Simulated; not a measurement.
# What CeN (Fm-3m) distorts into, part 2 of 3

Wanted: the energy along a soft mode of CeN (Fm-3m) and the structure at the end.

DFT PBEsol+U, scalar-relativistic, plane waves, PAW.

So far, highest frequency on the path or at a solved wavevector (cm⁻¹): step 2 (the dispersion) 486. Also lowest frequency on the path (cm⁻¹): step 2 -145.

The database entry behind the starting cell differs from later determinations by our own check (0.1 to 0.3 % short, probably kX units), so it need not match the best structure at ambient conditions.

In doubt: a part-filled 4f shell, where there is one, can sit in one of many states (steps 4, 6, 7), so energies may not be the lowest and differences between runs may mislead; derivatives with an open 4f shell can jump between states (steps 4, 6, 7), which bears on forces and vibrations.

### Step 4. The mode frozen in, largest atomic shift 0.08 Å

The atoms are moved along the unstable eigenvector, the largest shift by 0.08 Å, with the cell fixed.

input.yaml reads:

```yaml
crystal:
  lattice:
    - [0.0, 2.5914317827, 2.5914317827]
    - [2.5914317827, 0.0, 2.5914317827]
    - [2.5914317827, 2.5914317827, 0.0]
  atoms:
    - { symbol: Ce, position: [-0.0015430415, 0.0015430415, -0.0015430415], spin: 1.02 }
    - { symbol: "N", position: [0.5154354825, 0.4845645175, 0.5154354825] }
kpoints:
  mp_grid: { grid: [16, 16, 16] }
hamiltonian:
  xc: pbesol
  hubbard: { sites: [{ species: Ce, l: f, u_eff: 5.0 }] }
scf:
  occupations: { method: gaussian, width: 0.15 }
output:
  forces: true
  stress: true
  eigenvalues: true
  populations: true
magnetization:
  spin_polarized: true
```

Command:

```bash
dft run input.yaml --threads 4 --pin off --max-ram 14336MiB --backend cpu --events-out ev --progress --plain --runs-dir out
```

Numbers of over 12 decimals in the logs are rounded to 6 here.

The program printed:

```text
[...]
Crystal: 2 atoms, lattice volume = 34.806 Å³
Basis set: ecut = 420 eV, 701 PW (Γ), exchange–correlation on 50×50×50 points (8 copies of the dense FFT grid, shifted against one another)
Bands: 22, of which v1, the nominal top of the filled ones, is band 9 counted from 1 (8 counted from 0)
Symmetry: 8 space group operations
[...]
k-point 348 ↓: bands = [... 5 lower, 12.7600, 12.7953, 12.7953, 12.8289, 17.7856, 17.8664, 17.9895, 17.9895, ... 9 higher]
Occupation matrices written to <dir>
--- Löwdin populations: 2 sites ---
  site symbol       q [e]    m [muB]
     0     Ce     11.3470     1.0384
     1      N      5.6210    -0.0388
  spilling = 0.001885 (of n_electrons = 17.000000)
[key lines of the parts left out:]
SCF converged after 15 iterations (7 of them in the search for the orbital order of the open f shells)
Magnetization: 1.0015 μB (9.0007 up, 7.9993 down)
Free energy (F): -6865.085823 eV
Fermi energy:    12.908507 eV
P = ⅓ Tr σ = 0.1698 GPa (1.698 kbar)
```

Wall time 58 s (4 threads of Arm Neoverse V1, shared host); peak memory 1 GiB.

Numbers from this step:

```yaml
magnetization: 1.001 μB
absolute_magnetization: 1.080 μB
site_moments: 0.9197, -0.03362 μB
pressure: 0.1698 GPa
energy_from_the_undistorted_cell: -0.987 meV/atom
```

The energy, extrapolated to zero smearing, is -0.99 meV/atom against the undistorted cell.

The run ends at a pressure of 0.17 GPa, with forces up to 0.0017 eV/Å.

### Step 5. Energy along the mode, all amplitudes (two of the runs are shown above)

An imaginary frequency means negative curvature, so the energy should fall and then rise again as anharmonic terms take over.

This step gave:

```yaml
depth_at_the_lowest_point_sampled: 0.987 meV/atom
largest_atomic_shift_at_that_point: 0.08 Å
```

The energy from the parent by largest atomic shift:

```csv
largest atomic shift (Å),energy from the parent (meV/atom)
0.0000,0
0.0400,-0.468
0.0800,-0.987
0.1400,1.08
0.2200,15.0
```

Displacement at unit largest shift by atom:

```csv
atom,x (Å),y (Å),z (Å),size
Ce1,0.00,-0.10,0.00,0.10
N2,0.00,1.00,0.00,1.00
```

The lowest of the steps tried is at 0.08 Å, 0.987 meV/atom below the parent; the bottom of the well need not coincide with a step.

### Step 6. Relaxing from the distorted cell

Starting from the lowest point found, all atoms and the cell are let go, so that strain and other modes of the same symmetry can join in.

Changes to input.yaml since step 4:

```diff
@@ -22 +22,6 @@
   spin_polarized: true
+relax:
+  adjacent_minimum: "off"
+  f_tol: 0.002
+  max_steps: 120
+  cell: { stress_tol: 0.03 }
```

The program printed:

```text
Warning: this run starts from the given moments with a Hubbard term on the open 4f shell of Ce (site 0, from 0). Moments do not say which orbitals of that shell are filled, and this run does not search for that, so it can stay in a state far above the lowest one. Run a single point of this input first, which does where it tells open_shell_order_search, and continue from it (checkpoint.read)
[...]
Crystal: 2 atoms, lattice volume = 34.806 Å³
Basis set: ecut = 420 eV, 701 PW (Γ), exchange–correlation on 50×50×50 points (8 copies of the dense FFT grid, shifted against one another)
Bands: 14, of which v1, the nominal top of the filled ones, is band 9 counted from 1 (8 counted from 0)
Symmetry: 8 space group operations
[...]
k-points: 349 of 4096 (time reversal used)
[...]
Starting moments: Σ|m| = 1.02 μB on 1 of 2 sites
[...]
SCF iter   1: F=—  HF=-6868.802046 eV  |F-HF|=—  |Δ(HF+E_count)|=         —  Δρ=1.21e-1 (↑1.21e-1 ↓1.14e-1)  dr2=1.23e1  dr2_m=2.03e-1  M=0.149 μB ∫|m|=0.204 μB  β_m=0.30  ethr=3.10e-3  ⟨swp⟩=4.6  Hψ=46802  notcnv=0
[...]
SCF iter  13: F=—  HF=-6865.449870 eV  |F-HF|=—  |Δ(HF+E_count)|=   1.13e-1  Δρ=3.94e-2 (↑3.94e-2 ↓2.48e-2)  dr2=1.23e0  dr2_m=4.72e-2  M=1.002 μB ∫|m|=1.112 μB  β_m=0.30  ethr=2.71e-5  ⟨swp⟩=2.3  Hψ=16932  notcnv=0  defer=622
[...]
spin-set hold released at iteration 13 (site moments contracting): the magnetisation degrees of freedom join the quasi-Newton model from the next iteration; the mixer history was flushed
SCF iter  14: F=—  HF=-6865.098312 eV  |F-HF|=—  |Δ(HF+E_count)|=   3.52e-1  Δρ=1.70e-2 (↑1.70e-2 ↓1.45e-2)  dr2=2.32e-1  dr2_m=1.06e-2  M=0.999 μB ∫|m|=1.086 μB  β_m=0.36  ethr=2.71e-5  ⟨swp⟩=5.5  Hψ=40216  notcnv=0  defer=688
[...]
SCF iter  21: F=-6865.085823 eV  HF=-6865.085823 eV  |F-HF|=1.14e-8  |Δ(HF+E_count)|=   1.16e-7  Δρ=1.52e-5 (↑1.52e-5 ↓1.09e-5)  dr2=5.49e-8  dr2_m=4.45e-8  M=1.001 μB ∫|m|=1.097 μB  ethr=5.88e-10  ⟨swp⟩=13.0  Hψ=73500  notcnv=0
SCF 1, on 14 bands, converged in 21 iterations: F = -6865.085823 eV; the run's SCF on all bands comes behind
[...]
Bands: 19, of which v1, the nominal top of the filled ones, is band 9 counted from 1 (8 counted from 0)
[...]
SCF iter   4: F=-6865.085823 eV  HF=-6865.085823 eV  |F-HF|=2.92e-8  |Δ(HF+E_count)|=   1.27e-8  Δρ=6.73e-6 (↑6.73e-6 ↓1.98e-6)  dr2=3.42e-8  dr2_m=1.85e-9  M=1.001 μB ∫|m|=1.097 μB  ethr=5.23e-11  ⟨swp⟩=2.0  Hψ=37312  notcnv=0
SCF 2 converged in 4 iterations: F = -6865.085823 eV  dr2 = 3.42e-8
relax step   1: F+E_penalty+E_count = -6865.08582342 eV  Δ(F+E_penalty+E_count) = +0.000e0 eV  max|allowed force component| = 1.762e-3 eV/Å  Δτ_max = 0.0000 Å  P = +0.170 GPa  Ω = 34.806 Å³  (25 SCF iters, dr2 threshold 1.00e-7 eV, accepted)
Crystal: 2 atoms, lattice volume = 34.950 Å³
Basis set: ecut = 420 eV, 685 PW (Γ), exchange–correlation on 50×50×50 points (8 copies of the dense FFT grid, shifted against one another)
[...]
SCF iter   1: F=—  HF=-6865.086397 eV  |F-HF|=—  |Δ(HF+E_count)|=         —  Δρ=1.11e-3 (↑1.11e-3 ↓1.09e-3)  dr2=5.39e-4  dr2_m=2.10e-4  M=1.001 μB ∫|m|=1.098 μB  β_m=0.30  ethr=2.53e-6  ⟨swp⟩=2.2  Hψ=82515  notcnv=0
[...]
spin=Collinear: Kerker preconditioning applied to the charge; magnetization (m = ρ↑ − ρ↓) channel mixes plain (no charge-response kernel on spin).
SCF iter   2: F=—  HF=-6865.086369 eV  |F-HF|=—  |Δ(HF+E_count)|=   2.77e-5  Δρ=7.88e-4 (↑7.88e-4 ↓7.84e-4)  dr2=2.82e-4  dr2_m=1.10e-4  M=1.001 μB ∫|m|=1.098 μB  β_m=0.65  ethr=2.53e-6  ⟨swp⟩=1.0  Hψ=13262  notcnv=0
[...]
SCF iter   5: F=-6865.086325 eV  HF=-6865.086325 eV  |F-HF|=8.24e-8  |Δ(HF+E_count)|=   3.70e-7  Δρ=1.17e-5 (↑1.17e-5 ↓1.08e-5)  dr2=1.60e-7  dr2_m=1.85e-9  M=1.001 μB ∫|m|=1.097 μB  ethr=1.18e-9  ⟨swp⟩=4.7  Hψ=61289  notcnv=0
SCF 3 converged in 5 iterations: F = -6865.086325 eV  dr2 = 1.60e-7
relax step   2: F+E_penalty+E_count = -6865.08632480 eV  Δ(F+E_penalty+E_count) = -5.014e-4 eV  max|allowed force component| = 3.664e-2 eV/Å  Δτ_max = 0.0039 Å  P = -0.379 GPa  Ω = 34.950 Å³  energy of the carried Pulay correction = -2.561e-4 eV  (5 SCF iters, dr2 threshold 2.00e-7 eV, accepted)
Crystal: 2 atoms, lattice volume = 34.834 Å³
[...]
SCF iter   5: F=-6865.086765 eV  HF=-6865.086765 eV  |F-HF|=6.60e-9  |Δ(HF+E_count)|=   1.65e-8  Δρ=3.58e-6 (↑3.58e-6 ↓2.55e-6)  dr2=1.29e-8  dr2_m=3.73e-10  M=1.001 μB ∫|m|=1.097 μB  ethr=1.18e-9  ⟨swp⟩=5.3  Hψ=54924  notcnv=0
SCF 4 converged in 5 iterations: F = -6865.086765 eV  dr2 = 1.29e-8
relax step   3: F+E_penalty+E_count = -6865.08676524 eV  Δ(F+E_penalty+E_count) = -4.404e-4 eV  max|allowed force component| = 2.758e-2 eV/Å  Δτ_max = 0.0019 Å  P = +0.089 GPa  Ω = 34.834 Å³  energy of the carried Pulay correction = -6.007e-5 eV  (5 SCF iters, dr2 threshold 2.00e-7 eV, accepted)
[...]
relax step   4: F+E_penalty+E_count = -6865.08698343 eV  Δ(F+E_penalty+E_count) = -2.182e-4 eV  max|allowed force component| = 4.325e-3 eV/Å  Δτ_max = 0.0148 Å  P = -0.075 GPa  Ω = 34.911 Å³  energy of the carried Pulay correction = -1.938e-4 eV  (7 SCF iters, dr2 threshold 6.30e-8 eV, accepted)
[...]
relax step   5: F+E_penalty+E_count = -6865.08702923 eV  Δ(F+E_penalty+E_count) = -4.580e-5 eV  max|allowed force component| = 2.060e-4 eV/Å  Δτ_max = 0.0008 Å  P = +0.001 GPa  Ω = 34.890 Å³  energy of the carried Pulay correction = -1.581e-4 eV  (5 SCF iters, dr2 threshold 2.75e-8 eV, accepted)
[...]
SCF iter   6: F=-6865.087288 eV  HF=-6865.087288 eV  |F-HF|=1.82e-12  |Δ(HF+E_count)|=  9.09e-13  Δρ=1.85e-8 (↑1.76e-8 ↓1.85e-8)  dr2=4.86e-13  dr2_m=1.66e-15  M=1.001 μB ∫|m|=1.096 μB  ethr=1.00e-12  ⟨swp⟩=5.1  Hψ=39288  notcnv=0
SCF 7 converged in 6 iterations: F = -6865.087288 eV  dr2 = 4.86e-13
relax step   6: F+E_penalty+E_count = -6865.08728758 eV  Δ(F+E_penalty+E_count) = -2.583e-4 eV  max|allowed force component| = 1.872e-4 eV/Å  Δτ_max = 0.0000 Å  P = +0.012 GPa  Ω = 34.890 Å³  stress off target by 2.90e-2 GPa  SCF on the basis re-selected at this cell (its energy is not comparable with the rows above)  (6 SCF iters)
basis re-selected at this cell: Δ(F+E_penalty+E_count) = -2.583e-4 eV, ΔP = +0.011 GPa vs the last step (what re-selecting the basis moved, of the pressure what is left beyond the Pulay correction that the steps carried, after the strain that the cell walked since its last selection, with what the two solves' SCF thresholds leave and, on support functions, any second-order correction that the steps lacked; it is no m [...]
SCF converged after 6 iterations
Magnetization: 1.0013 μB (9.0006 up, 7.9994 down)
Absolute magnetization: 1.0793 μB (∫|ρ↑−ρ↓|, with the PAW one-centre terms)
[...]
Per-site moments (μB) at R_I (Å): [(0.919312, 1.026695), (-0.033075, 1.026695)]
Free energy (F): -6865.087288 eV
[...]
Internal energy: -6865.086753 eV  (E = F + TS)
E sigma→0 (E₀):  -6865.087020 eV
Entropy (-TS):   -0.000535 eV (-0.267 meV/atom)
Fermi energy:    12.875080 eV
[...]
--- Forces (eV/Å), atoms counted from 1 ---
  atom   1  Ce    -0.00000000    -0.00018725     0.00000000
  atom   2  N      0.00000000     0.00018717     0.00000000
  max |Σ_I F_I| component: 7.66e-8 eV/Å
--- Stress (GPa, compression-positive) ---
        0.002767      -0.000000      -0.000000
       -0.000000       0.028978      -0.000000
       -0.000000      -0.000000       0.002767
  P = ⅓ Tr σ = 0.0115 GPa (0.115 kbar)
--- Band table (eV; the first three rows and the last of 698) ---
  k-point 0 ↑: bands = [... 5 lower, 11.8156, 12.4124, 12.4574, 12.4574, 15.3371, 15.5579, 15.5579, 16.4800, ... 6 higher]
  k-point 1 ↑: bands = [... 5 lower, 11.8148, 12.1899, 12.3534, 12.4094, 15.3840, 15.5991, 15.6211, 16.6804, ... 6 higher]
  k-point 2 ↑: bands = [... 5 lower, 11.6562, 11.9179, 12.0803, 12.1544, 15.5011, 15.7626, 15.8128, 17.1532, ... 6 higher]
  k-point 348 ↓: bands = [... 5 lower, 12.7192, 12.7515, 12.7716, 12.7716, 17.7577, 17.8425, 17.9472, 17.9472, ... 6 higher]
Occupation matrices written to <dir>
--- Relaxed structure (5 steps of the walk, 5 accepted, 1 SCFs on fresh bases) ---
  F+E_penalty+E_count = -6865.08728758 eV   max|allowed force component| = 1.872e-4 eV/Å   (the final SCF, on the basis selected at the relaxed cell)
  cell:  # Å, volume = 34.8896 Å³
    - [0, 2.617834, 2.581438]
    - [2.581438, 0, 2.581438]
    - [2.581438, 2.617834, 0.0]
  atoms:
    - { symbol: Ce, position: [-0.0053614, 0.0053614, -0.0053614] }
    - { symbol: N, position: [0.519254, 0.480746, 0.519254] }
--- Löwdin populations: 2 sites ---
  site symbol       q [e]    m [muB]
     0     Ce     11.3475     1.0376
     1      N      5.6203    -0.0381
  spilling = 0.001892 (of n_electrons = 17.000000)
```

It took 1.7 min on 4 threads; peak memory 0.88 GiB; 6.6 min of CPU time.

The steps of the relaxation:

```csv
step,energy less that of the first step (eV),largest force component (eV/Å),pressure (GPa),volume (Å³)
1,0.0000,0.0018,0.17,34.81
2,-0.0005,0.0366,-0.38,34.95
3,-0.0009,0.0276,0.09,34.83
4,-0.0012,0.0043,-0.07,34.91
5,-0.0012,0.0002,0.00,34.89
6*,-0.0015,0.0002,0.01,34.89
```

Relaxation steps marked * repeat the geometry before them on a plane-wave basis chosen anew for their cell, so energy and pressure can jump there.

The run keeps the 8 symmetry operations that it works with, so distortions that break them were not tested.

```csv
"conventional cell, symmetrised",before,after,change
a (Å),3.665,3.651,-0.4 %
b (Å),3.665,3.651,-0.4 %
c (Å),5.183,5.236,+1.0 %
volume (Å³/atom),17.40,17.44,+0.2 %
```

The atoms that moved most (Å, as changes of fractional coordinates times the final cell):

```csv
atom,dx,dy,dz,length
Ce1,0.000,-0.020,0.000,0.020
N2,0.000,0.020,0.000,0.020
```

The relaxed structure:

```xyz
2
Lattice="0.0000 2.6178 2.5814 2.5814 0.0000 2.5814 2.5814 2.6178 0.0000" Properties=species:S:1:pos:R:3 pbc="T T T"
Ce    0.0000   -0.0281    0.0000
N     2.5814    2.7186    2.5814
```

Numbers from this step:

| Quantity | Value |
| --- | --- |
| absolute magnetization | 1.079 μB |
| site moments | 0.9193, -0.03307 μB |
| pressure | 0.01150 GPa |
| volume per atom | 17.44 Å³ |

The distorted start has space group I4mm; the relaxation ends in I4mm.

### Step 7. The new phase in its own primitive cell

The relaxed structure is symmetrised, reduced to its primitive cell and relaxed tightly, as its phonons need.

input.yaml, the sections that differ from step 6:

```yaml
crystal:
  lattice:
    - [-1.8253524066, 1.8253524066, 2.617834093]
    - [1.8253524066, -1.8253524066, 2.617834093]
    - [1.8253524066, 1.8253524066, -2.617834093]
  atoms:
    - { symbol: Ce, position: [0.9946386046, 0.9946386046, 0.0], spin: 1.01 }
    - { symbol: "N", position: [0.5192538364, 0.5192538364, 0.0] }
relax:
  adjacent_minimum: "off"
  f_tol: 0.001
  max_steps: 60
  cell: { stress_tol: 0.01 }
# kpoints, hamiltonian, scf, output, magnetization: as in step 6
```

The program printed:

```text
[...]
Crystal: 2 atoms, lattice volume = 34.890 Å³
Basis set: ecut = 420 eV, 685 PW (Γ), exchange–correlation on 50×50×50 points (8 copies of the dense FFT grid, shifted against one another)
Bands: 14, of which v1, the nominal top of the filled ones, is band 9 counted from 1 (8 counted from 0)
Symmetry: 8 space group operations
[...]
cell:  # Å, volume = 34.8941 Å³
    - [-1.825311, 1.825311, 2.618293]
    - [1.825311, -1.825311, 2.618293]
    - [1.825311, 1.825311, -2.618293]
  atoms:
    - { symbol: Ce, position: [0.994610, 0.994610, 0] }
    - { symbol: N, position: [0.519283, 0.519283, 0] }
--- Löwdin populations: 2 sites ---
  site symbol       q [e]    m [muB]
     0     Ce     11.3474     1.0376
     1      N      5.6204    -0.0381
  spilling = 0.001892 (of n_electrons = 17.000000)
[key lines of the parts left out:]
SCF converged after 5 iterations
Magnetization: 1.0013 μB (9.0006 up, 7.9994 down)
Free energy (F): -6865.087286 eV
Fermi energy:    12.873105 eV
P = ⅓ Tr σ = -0.0042 GPa (-0.042 kbar)
```

Run time: 75 s. Hardware: 4 threads; peak memory 0.88 GiB.

Little changed from the start: no atom moved by 0.005 Å and no cell edge by 0.1 %.

This step gave:

* site moments: 0.9194, -0.03308 μB
* pressure: -0.004155 GPa
* volume per atom: 17.45 Å³

The largest force component left is 0.71 meV/Å and the pressure is -0.004 GPa, within the tolerances set. The cell now holds 17.45 Å³/atom.

[end of part 2 of 3]

[Logs are printed without paths, hosts, clocks, repeated set-up lines and the standing remarks that a program may print on its own settings, such as how far it seeks lower states.]

[Hosts, paths, dates, database ids (printed as entryN), source tags and the programs' standing remarks are cut or masked in the printed files.]
